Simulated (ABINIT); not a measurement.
# PtSeS (P3m1): G0W0 with and without spin-orbit coupling

Is the spin-orbit change of the gap of PtSeS (P3m1) the same in DFT and in GW?

Main program and level: ABINIT 10.8.3; PBEsol and many-body steps on it, plane waves.

### 1. The starting structure

The structure is trigonal, space group P3m1 (No. 156). Conventional cell: a = 3.682 Å, b = 3.682 Å, c = 5.426 Å, α = 90.00°, β = 90.00°, γ = 120.00°. Nearest to Pt lie 3 S at 2.44 Å and 3 Se at 2.51 Å. Nearest to Se lie 3 Pt at 2.51 Å. S has 3 Pt at 2.44 Å nearest. Farther neighbours and most contacts between anions are not listed.

The cell and positions are those that the Materials Project relaxed with its own functionals (PBE, PBE+U or r2SCAN), kept fixed. Spin-orbit coupling is left out unless a step names it.

### 2. Empty states on the mesh, 3×3×2 mesh, 59 bands

This step: ABINIT 10.8.3; DFT, PBEsol, plane waves, norm-conserving pseudopotentials.

The sums over transitions need many empty states on a uniform mesh; this step solves for them.

run.abi

```
acell 3*1.0 Angstrom
rprim 
  3.682483399834 -0.000000000008 0.000000000000
  -1.841241699910 3.189124173275 0.000000000000
  0.000000000000 0.000000000000 5.426380000000
ntypat 3
znucl 78 34 16
natom 3
typat 1 2 3
xred 
  0.333333333333 0.666666666667 0.008069000000
  -0.000000000000 0.000000000000 0.761670000000
  0.666666666667 0.333333333333 0.230261000000
pp_dirpath "pseudos"
pseudos "Pt.upf, Se.upf, S.upf"
ecut 48
ngkpt 3 3 2
nshiftk 1
shiftk 0 0 0
kptopt 1
chksymbreak 0
iscf -2
irdden 1
istwfk *1
nband 59
nbdbuf 4
tolwfr 1e-09
nstep 60
prtvol 0
indata_prefix "in"
outdata_prefix "out"
tmpdata_prefix "tmp"
```

Started as:

```
> OMP_NUM_THREADS=1 mpirun -n 6 abinit run.abi > log
```

Numbers of over 12 decimals in the logs are rounded to 6 here.

The log of the run:

```text
.Version 10.8.3 of ABINIT. v10.8.2 released Aug 2026.

 Symmetries : space group P3 m 1 (#156); Bravais hP (primitive hexag.)
[... echo of the input left out ...]
== DATASET  1 ==================================================================
-   mpi_nproc: 6, omp_nthreads: 1 (-1 if OMP is not activated)

--- !DatasetInfo
iteration_state: {dtset: 1, }
dimensions: {natom: 3, nkpt: 6, mband: 59, nsppol: 1, nspinor: 1, nspden: 1, mpw: 6848, }
cutoff_energies: {ecut:  48.0, pawecutdg:  -1.0, }
[...]
0.82589    1.02587    1.02587    1.04856    1.09185    1.13939    1.13939    1.16523
   1.16524    1.25202    1.25202    1.30938    1.33270    1.35386    1.35386    1.38553
   1.40284    1.40284    1.49426
 prteigrs : prtvol=0 or 1, do not print more k-points.

== END DATASET(S) ==============================================================
================================================================================

 -outvars: echo values of variables after computation  --------
            nband          59
             nkpt           6
          spgroup         156
 [... the other variables as echoed above ...]

 Calculation completed.
```

Elapsed: 27 s, on 6 MPI ranks of Arm Neoverse N1, shared host; peak memory 0.47 GiB; 2.7 min of CPU time.

This step gave:

```yaml
gap: 0.4150 eV
k_of_the_valence_top: 0, 0, 0
k_of_the_conduction_bottom: 0.3333, 0.3333, 0
least_direct_gap: 1.736 eV
k_points_computed: 6
lowest_point_of_the_top_converged_band_above_the_valence_top: 28.35 eV
```

On this mesh the gap is 0.415 eV.

The density comes from a self-consistent run that is not shown.

### 3. Screening, 3×3×2 mesh, 55 bands, screening to 98 eV

The RPA dielectric matrix is built and inverted for each q.

This step: RPA screening on PBEsol, plane waves, norm-conserving pseudopotentials.

run.abi: that of step 2 with these lines changed.

```diff
@@ -21,10 +21,11 @@
 chksymbreak 0
-iscf -2
-irdden 1
 istwfk *1
-nband 59
-nbdbuf 4
-tolwfr 1e-09
-nstep 60
-prtvol 0
+occopt 1
+irdwfk 1
+optdriver 3
+nband 55
+ecuteps 3.6
+inclvkb 0
+awtr 1
+symchi 1
 indata_prefix "in"
```

Started as:

```
> OMP_NUM_THREADS=1 mpirun -n 8 abinit run.abi > log
```

The log of the run:

```text
.Version 10.8.3 of ABINIT. v10.8.2 released Aug 2026.

 Symmetries : space group P3 m 1 (#156); Bravais hP (primitive hexag.)
[... echo of the input left out ...]
== DATASET  1 ==================================================================
-   mpi_nproc: 8, omp_nthreads: 1 (-1 if OMP is not activated)

--- !DatasetInfo
iteration_state: {dtset: 1, }
dimensions: {natom: 3, nkpt: 6, mband: 55, nsppol: 1, nspinor: 1, nspden: 1, mpw: 6848, }
cutoff_energies: {ecut:  48.0, pawecutdg:  -1.0, }
electrons: {nelect:   4.80000000E+01, charge:   0.00000000E+00, occopt:   1.00000000E+00, tsmear:   1.00000000E-02, }

 SCREENING: Calculation of the susceptibility and dielectric matrices

 Based on a program developped by R.W. Godby, V. Olevano, G. Onida, and L. Reining.
 Incorporated in ABINIT by V. Olevano, G.-M. Rignanese, and M. Torrent.
.Using double precision arithmetic ; gwpc =  8

[... cell and pseudopotentials left out ...]
--------------------------------------------------------------------------------

 ==== K-mesh for the wavefunctions ====
 Number of points in the irreducible wedge :     6
[... list of points left out ...]
 Together with  6 symmetry operations and time-reversal symmetry
 yields    18 points in the full Brillouin Zone.

 ==== Q-mesh for the screening function ====
 Number of points in the irreducible wedge :     6
[... list of points left out ...]
 Together with  6 symmetry operations and time-reversal symmetry
 yields    18 points in the full Brillouin Zone.

 setmesh: FFT mesh size selected  =    24x   24x   45
          total number of points  =        25920

 vcoul_init : cutoff-mode = AUXILIARY_FUNCTION
 q-points for optical limit:   1
     1)      0.000010    0.000020    0.000030

- screening: taking advantage of time-reversal symmetry
- Maximum band index for partially occupied states nbvw = 24
- Remaining bands to be divided among processors   nbcw = 31
- Number of bands treated by each node ~3

 Number of electrons calculated from density =   48.0000; Expected =   48.0000
 average of density, n =  0.111615
 r_s =    1.2884
 omega_plasma =   32.2268 [eV]

 calculating chi0 at frequencies [eV] :
  1    0.000000E+00    0.000000E+00
  2    0.000000E+00    3.222676E+01

--------------------------------------------------------------------------------
  q-point number  1        q = ( 0.000000, 0.000000, 0.000000) [r.l.u.]
--------------------------------------------------------------------------------
[... chi0 elements left out ...]
 For q-point:  0.000010 0.000020 0.000030
  dielectric constant =  13.5955
  dielectric constant without local fields =  16.6381

  Average fulfillment of the sum rule on Im[epsilon] for q-point    1 :     28.81  [%]
[... wings left out ...]
  q-point number  2        q = ( 0.333333, 0.000000, 0.000000) [r.l.u.]
--------------------------------------------------------------------------------
[... chi0 elements left out ...]
  Average fulfillment of the sum rule on Im[epsilon] for q-point    2 :     36.41  [%]

 [... 4 further q-points ...]
```

It took 11 s on 8 MPI ranks; peak memory 1.2 GiB; 85 s of CPU time.

Numbers from this step:

```
ε∞ with local fields, on this mesh, along the program's q direction : 13.60
the same without local fields                                       : 16.64
plasma frequency                                                    : 32.23 eV
plane waves in the screening matrix                                 : 135
```

Local fields lower ε∞ by 18 %. On a Γ-centred mesh this coarse the value itself is usually too large, while a short band sum pulls it down.

### 4. Scalar-relativistic

The self-energy is evaluated for the states that the input lists, and the levels follow from it, in one-shot runs by the linearised quasiparticle equation.

This step: G0W0 on PBEsol, plane waves, norm-conserving pseudopotentials.

run.abi: that of step 3 with these lines changed.

```diff
@@ -24,8 +24,17 @@
 irdwfk 1
-optdriver 3
+optdriver 4
 nband 55
+gwcalctyp 0
+ecutsigx 48
+symsigma 1
+nkptgw 2
+kptgw 
+  0.0000000000 0.0000000000 0.0000000000
+  0.3333333333 0.3333333333 0.0000000000
+bdgw 
+  22 26
+  23 26
 ecuteps 3.6
-inclvkb 0
-awtr 1
-symchi 1
+irdscr 1
+ppmodel 1
 indata_prefix "in"
```

The log of the run:

```text
.Version 10.8.3 of ABINIT. v10.8.2 released Aug 2026.

 Symmetries : space group P3 m 1 (#156); Bravais hP (primitive hexag.)
[... echo of the input left out ...]
== DATASET  1 ==================================================================
-   mpi_nproc: 8, omp_nthreads: 1 (-1 if OMP is not activated)

--- !DatasetInfo
iteration_state: {dtset: 1, }
dimensions: {natom: 3, nkpt: 6, mband: 55, nsppol: 1, nspinor: 1, nspden: 1, mpw: 6848, }
cutoff_energies: {ecut:  48.0, pawecutdg:  -1.0, }
electrons: {nelect:   4.80000000E+01, charge:   0.00000000E+00, occopt:   1.00000000E+00, tsmear:   1.00000000E-02, }

 SIGMA: Calculation of the GW corrections

 Based on a program developped by R.W. Godby, V. Olevano, G. Onida, and L. Reining.
 Incorporated in ABINIT by V. Olevano, G.-M. Rignanese, and M. Torrent.
.Using double precision arithmetic ; gwpc =  8

[... cell and pseudopotentials left out ...]
--------------------------------------------------------------------------------

 ==== K-mesh for the wavefunctions ====
 Number of points in the irreducible wedge :     6
[... list of points left out ...]
 Together with  6 symmetry operations and time-reversal symmetry
 yields    18 points in the full Brillouin Zone.

 ==== Q-mesh for screening function ====
 Number of points in the irreducible wedge :     6
[... list of points left out ...]
 Together with  6 symmetry operations and time-reversal symmetry
 yields    18 points in the full Brillouin Zone.

 vcoul_init : cutoff-mode = AUXILIARY_FUNCTION
 q-points for optical limit:   1
     1)      0.000010    0.000020    0.000030
 setmesh: FFT mesh size selected  =    40x   40x   64
          total number of points  =       102400

 Number of electrons calculated from density =   48.0000; Expected =   48.0000
 average of density, n =  0.111615
 r_s =    1.2884
 omega_plasma =   32.2268 [eV]

 === KS Band Gaps ===
  >>>> For spin  1
   Minimum direct gap =   1.7359 [eV], located at k-point      :   0.3333  0.3333  0.0000
   Fundamental gap    =   0.4149 [eV], Top of valence bands at :   0.0000  0.0000  0.0000
                                       Bottom of conduction at :   0.3333  0.3333  0.0000
 SIGMA fundamental parameters:
 PLASMON POLE MODEL  1
 number of plane-waves for SigmaX                 6775
 number of plane-waves for SigmaC and W            135
 number of plane-waves for wavefunctions          6775
 number of bands                                    55
 number of independent spin polarizations            1
 number of spinorial components                      1
 number of k-points in IBZ                           6
 number of q-points in IBZ                           6
 number of symmetry operations                       6
 number of k-points in BZ                           18
 number of q-points in BZ                           18
 number of frequencies for dSigma/dE                 9
 frequency step for dSigma/dE [eV]                0.25
 number of omega for Sigma on real axis              0
 max omega for Sigma on real axis  [eV]           0.00
 zcut for avoiding poles [eV]                     0.10

 EPSILON^-1 parameters (SCR file):
 dimension of the eps^-1 matrix on file            135
 dimension of the eps^-1 matrix used               135
 number of plane-waves for wavefunctions          6775
 number of bands                                    55
 number of q-points in IBZ                           6
 number of frequencies                               2
 number of real frequencies                          1
 number of imag frequencies                          1

 matrix elements of self-energy operator (all in [eV])

 Perturbative Calculation

--- !SelfEnergy_ee
iteration_state: {dtset: 1, }
kpoint     : [   0.000,    0.000,    0.000, ]
spin       : 1
KS_gap     :    1.997
QP_gap     :    2.824
Delta_QP_KS:    0.826
data: !SigmaeeData |
     Band     E0 <VxcDFT>   SigX SigC(E0)      Z dSigC/dE  Sig(E)    E-E0       E
       22   6.095 -14.449 -16.264   2.218   0.794  -0.259 -14.130   0.319   6.414
       23   6.095 -14.449 -16.264   2.218   0.794  -0.259 -14.130   0.319   6.414
       24   6.952 -14.183 -15.346   1.675   0.789  -0.267 -13.779   0.404   7.356
       25   8.949 -17.071 -13.438  -2.086   0.795  -0.257 -15.840   1.230  10.180
       26   8.949 -17.071 -13.438  -2.086   0.795  -0.257 -15.840   1.230  10.180

--- !SelfEnergy_ee
iteration_state: {dtset: 1, }
kpoint     : [   0.333,    0.333,    0.000, ]
spin       : 1
KS_gap     :    1.736
QP_gap     :    2.399
Delta_QP_KS:    0.663
data: !SigmaeeData |
     Band     E0 <VxcDFT>   SigX SigC(E0)      Z dSigC/dE  Sig(E)    E-E0       E
       23   5.407 -17.795 -20.992   3.911   0.788  -0.269 -17.232   0.563   5.970
       24   5.631 -17.528 -20.807   3.921   0.783  -0.278 -17.026   0.502   6.133
       25   7.367 -16.900 -13.318  -2.119   0.797  -0.254 -15.734   1.166   8.532
       26   7.681 -16.827 -13.176  -2.215   0.797  -0.255 -15.683   1.144   8.825

== END DATASET(S) ==============================================================
================================================================================

 -outvars: echo values of variables after computation  --------
           etotal      0.0000000000E+00
            nband          55
             nkpt           6
          spgroup         156
 [... the other variables as echoed above ...]

 Calculation completed.
```

Wall time 6.8 s (8 MPI ranks); peak memory 0.93 GiB; 54 s of CPU time.

Numbers from this step:

* G0W0 gap on the points computed: 1.176 eV
* starting gap on the mesh: 0.4150 eV
* k of the valence top: 0, 0, 0
* k of the conduction bottom: 0.3333, 0.3333, 0
* Z at the valence top: 0.789
* Z at the conduction bottom: 0.797
* least direct G0W0 gap on the computed points: 2.399 eV

The gap on the mesh goes from 0.41 eV to 1.18 eV, a correction of +0.76 eV.

### 5. Empty states on the mesh, 3×3×2 mesh, 120 bands

This step: DFT, PBEsol with spin-orbit coupling, plane waves, norm-conserving pseudopotentials.

run.abi: that of step 4 with these lines changed.

```diff
@@ -16,2 +16,3 @@
 ecut 48
+nspinor 2
 ngkpt 3 3 2
@@ -21,20 +22,10 @@
 chksymbreak 0
+iscf -2
+irdden 1
 istwfk *1
-occopt 1
-irdwfk 1
-optdriver 4
-nband 55
-gwcalctyp 0
-ecutsigx 48
-symsigma 1
-nkptgw 2
-kptgw 
-  0.0000000000 0.0000000000 0.0000000000
-  0.3333333333 0.3333333333 0.0000000000
-bdgw 
-  22 26
-  23 26
-ecuteps 3.6
-irdscr 1
-ppmodel 1
+nband 120
+nbdbuf 10
+tolwfr 1e-09
+nstep 60
+prtvol 0
 indata_prefix "in"
```

Started as:

```
> OMP_NUM_THREADS=1 mpirun -n 6 abinit run.abi > log
```

The log of the run:

```text
.Version 10.8.3 of ABINIT. v10.8.2 released Aug 2026.

 Symmetries : space group P3 m 1 (#156); Bravais hP (primitive hexag.)
[... echo of the input left out ...]
== DATASET  1 ==================================================================
-   mpi_nproc: 6, omp_nthreads: 1 (-1 if OMP is not activated)

--- !DatasetInfo
iteration_state: {dtset: 1, }
dimensions: {natom: 3, nkpt: 6, mband: 120, nsppol: 1, nspinor: 2, nspden: 1, mpw: 6848, }
cutoff_energies: {ecut:  48.0, pawecutdg:  -1.0, }
[...]
1.32622    1.32622    1.35339    1.35339    1.35388    1.35388    1.38276    1.38276
   1.39916    1.39916    1.41281    1.41281    1.49184    1.49264    1.49504    1.50358
 prteigrs : prtvol=0 or 1, do not print more k-points.

== END DATASET(S) ==============================================================
================================================================================

 -outvars: echo values of variables after computation  --------
            nband         120
             nkpt           6
          spgroup         156
 [... the other variables as echoed above ...]

 Calculation completed.
```

Wall time 2.9 min (6 MPI ranks); peak memory 0.73 GiB.

Numbers from this step:

- gap: 0.3913 eV
- k of the valence top: 0, 0, 0
- k of the conduction bottom: 0.3333, 0.3333, 0
- least direct gap: 1.586 eV
- k points computed: 6
- lowest point of the top converged band, above the valence top: 28.51 eV

On this mesh the gap is 0.391 eV.

The density comes from a self-consistent run that is not shown, made with spin-orbit coupling and fully relativistic files.

### 6. Screening, 3×3×2 mesh, 110 bands, screening to 98 eV

This step: RPA screening on PBEsol with spin-orbit coupling, plane waves, norm-conserving pseudopotentials.

run.abi: that of step 5 with these lines changed.

```diff
@@ -22,10 +22,11 @@
 chksymbreak 0
-iscf -2
-irdden 1
 istwfk *1
-nband 120
-nbdbuf 10
-tolwfr 1e-09
-nstep 60
-prtvol 0
+occopt 1
+irdwfk 1
+optdriver 3
+nband 110
+ecuteps 3.6
+inclvkb 0
+awtr 1
+symchi 1
 indata_prefix "in"
```

Started as:

```
> OMP_NUM_THREADS=1 mpirun -n 8 abinit run.abi > log
```

The log of the run:

```text
.Version 10.8.3 of ABINIT. v10.8.2 released Aug 2026.

 Symmetries : space group P3 m 1 (#156); Bravais hP (primitive hexag.)
[... echo of the input left out ...]
== DATASET  1 ==================================================================
-   mpi_nproc: 8, omp_nthreads: 1 (-1 if OMP is not activated)

--- !DatasetInfo
iteration_state: {dtset: 1, }
dimensions: {natom: 3, nkpt: 6, mband: 110, nsppol: 1, nspinor: 2, nspden: 1, mpw: 6848, }
cutoff_energies: {ecut:  48.0, pawecutdg:  -1.0, }
electrons: {nelect:   4.80000000E+01, charge:   0.00000000E+00, occopt:   1.00000000E+00, tsmear:   1.00000000E-02, }

 SCREENING: Calculation of the susceptibility and dielectric matrices

 Based on a program developped by R.W. Godby, V. Olevano, G. Onida, and L. Reining.
 Incorporated in ABINIT by V. Olevano, G.-M. Rignanese, and M. Torrent.
.Using double precision arithmetic ; gwpc =  8

[... cell and pseudopotentials left out ...]
--------------------------------------------------------------------------------

 ==== K-mesh for the wavefunctions ====
 Number of points in the irreducible wedge :     6
[... list of points left out ...]
 Together with  6 symmetry operations and time-reversal symmetry
 yields    18 points in the full Brillouin Zone.

 ==== Q-mesh for the screening function ====
 Number of points in the irreducible wedge :     6
[... list of points left out ...]
 Together with  6 symmetry operations and time-reversal symmetry
 yields    18 points in the full Brillouin Zone.

 setmesh: FFT mesh size selected  =    24x   24x   45
          total number of points  =        25920

 vcoul_init : cutoff-mode = AUXILIARY_FUNCTION
 q-points for optical limit:   1
     1)      0.000010    0.000020    0.000030

- screening: taking advantage of time-reversal symmetry
- Maximum band index for partially occupied states nbvw = 48
- Remaining bands to be divided among processors   nbcw = 62
- Number of bands treated by each node ~7

 Number of electrons calculated from density =   48.0000; Expected =   48.0000
 average of density, n =  0.111615
 r_s =    1.2884
 omega_plasma =   32.2268 [eV]

 calculating chi0 at frequencies [eV] :
  1    0.000000E+00    0.000000E+00
  2    0.000000E+00    3.222676E+01

--------------------------------------------------------------------------------
  q-point number  1        q = ( 0.000000, 0.000000, 0.000000) [r.l.u.]
--------------------------------------------------------------------------------
[... chi0 elements left out ...]
 For q-point:  0.000010 0.000020 0.000030
  dielectric constant =  13.4376
  dielectric constant without local fields =  16.3493

  Average fulfillment of the sum rule on Im[epsilon] for q-point    1 :     28.86  [%]
[... wings left out ...]
  q-point number  2        q = ( 0.333333, 0.000000, 0.000000) [r.l.u.]
--------------------------------------------------------------------------------
[... chi0 elements left out ...]
  Average fulfillment of the sum rule on Im[epsilon] for q-point    2 :     36.45  [%]

 [... 4 further q-points ...]
```

Elapsed: 65 s, on 8 MPI ranks; peak memory 3.2 GiB; 8.7 min of CPU time.

Numbers from this step:

```yaml
eps_infinity_with_local_fields_on_this_mesh_along_the_program_s_q_direction: 13.44
the_same_without_local_fields: 16.35
plasma_frequency: 32.23 eV
plane_waves_in_the_screening_matrix: 135
```

[end of part 1 of 2]

[Paths, hosts, dates, memory and timing lines, banners, echoed tables and standing remarks are left out of the program output.]

[Logs are printed without paths, hosts, clocks, repeated set-up lines and the standing remarks that a program may print on its own settings, such as how far it seeks lower states.]

[Runs of the session that timed out or met a known fault of the program may be left out.]

[Hosts, paths, dates, database ids (printed as entryN), source tags and the programs' standing remarks are cut or masked in the printed files.]

[G0W0 gaps are taken among the corrected bands and points alone; a level outside them can change the order at an edge.]

[Where the unnamed code stands beside ABINIT at settings called matched, ABINIT's density can come from a denser mesh and the files from another edition; pairs whose starting gaps differed by over 0.03 eV were left out, so agreement reads better than it is.]
